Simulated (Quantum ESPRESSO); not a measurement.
## Na: heat capacity C_V against temperature, fitted and tested on a withheld row

The database entry behind the starting cell differs from later determinations by our own check (0.1 to 0.3 % short, probably kX units), so it need not match the best structure at ambient conditions.

System: Na, 1 Na in the cell, space group Im-3m. Cell as run: a = 3.511, b = 3.511, c = 3.511 Å, angles 70.5, 109.5, 70.5°, 1 atoms. From the study “Na (Im-3m): phonons by linear response”.

Method: DFT LDA, scalar-relativistic, plane waves, PseudoDojo norm-conserving pseudopotentials (Quantum ESPRESSO 7.5). Settings shared by all rows: cutoff 97 Ry, 12×12×12 k-mesh, Marzari-Vanderbilt occupations, smearing width 0.02 Ry, 4×4×4 q-mesh, acoustic sum rule “simple”, DOS mesh 16×16×16. These are harmonic frequencies at zero temperature: anharmonic shifts and linewidths and thermal expansion are left out.

Harmonic thermodynamic functions per atom, summed over the density of states scaled to three modes an atom; melting is ignored.

The table, with one value held back:

```tsv
temperature (K)	heat capacity C_V (J/mol-atom/K)
0	0.00
50	14.64
100	21.45
200	?
300	24.51
400	24.70
500	24.79
600	24.83
700	24.86
800	24.88
900	24.90
1000	24.90
```

Q: What heat capacity C_V should the row at temperature = 200 K hold? Fit a suitable law to the other rows.

**Law.** At high temperature the harmonic heat capacity approaches 3R as C_V = 3R (1 − Θ²/20T² + b/T⁴), a parabola in 1/T², with Θ the second-moment Debye temperature. Only rows above 0.85 × 3R are used. In symbols, C_V = c0 + c1 w + c2 w², w = 10⁴/T², with heat capacity C_V in J/mol-atom/K.

**Fit.** Least squares on 9 rows gives c0 = 24.9424, c1 = -3.9294 and c2 = 0.43699.

```tsv
temperature (K)	w	computed	fit	computed − fit
100	1	21.45	21.450	0.000
300	0.11111	24.51	24.511	-0.001
400	0.0625	24.70	24.699	0.001
500	0.04	24.79	24.786	0.004
600	0.027778	24.83	24.834	-0.004
700	0.020408	24.86	24.862	-0.002
800	0.015625	24.88	24.881	-0.001
900	0.012346	24.90	24.894	0.006
1000	0.01	24.90	24.903	-0.003
```

The intercept, 24.94, stands against 3R = 24.94 J/(mol K). From the linear term, Θ = √(−20 × 10⁴ c1 / c0) = 178 K.

**Prediction.** At temperature = 200 K, w = 0.25, so the law predicts 23.987 J/mol-atom/K. The computed value is 23.99 J/mol-atom/K, within one unit of its last digit of the prediction. The row lies between fitted rows, so this is an interpolation. The miss is of the size of the rounding of the printed values.

Measured cost of this study's runs, whether or not they are used above (LDA, Na, 1 atom, k-mesh 12×12×12, cutoff 97 Ry), on shared hosts:

| program | run | q-mesh | hardware | wall time |
| --- | --- | --- | --- | --- |
| Quantum ESPRESSO's pw.x | SCF | – | 4 MPI ranks of Arm Neoverse V2 | 7.7 s |
| Quantum ESPRESSO's ph.x | phonons by linear response | 4×4×4 | 4 MPI ranks of Arm Neoverse V2 | 33 min |
| Quantum ESPRESSO's matdyn.x | phonon density of states | 4×4×4 | 1 thread of Arm Neoverse V2 | 1.4 s |

Each time is that of one step. Some steps read the files of earlier runs, which need not all be listed here.

[Host names and launcher messages were left out of these logs when they were recorded.]

[Logs are printed without paths, hosts, clocks, repeated set-up lines and the standing remarks that a program may print on its own settings, such as how far it seeks lower states.]

[Hosts, paths, dates, database ids (printed as entryN), source tags and the programs' standing remarks are cut or masked in the printed files.]
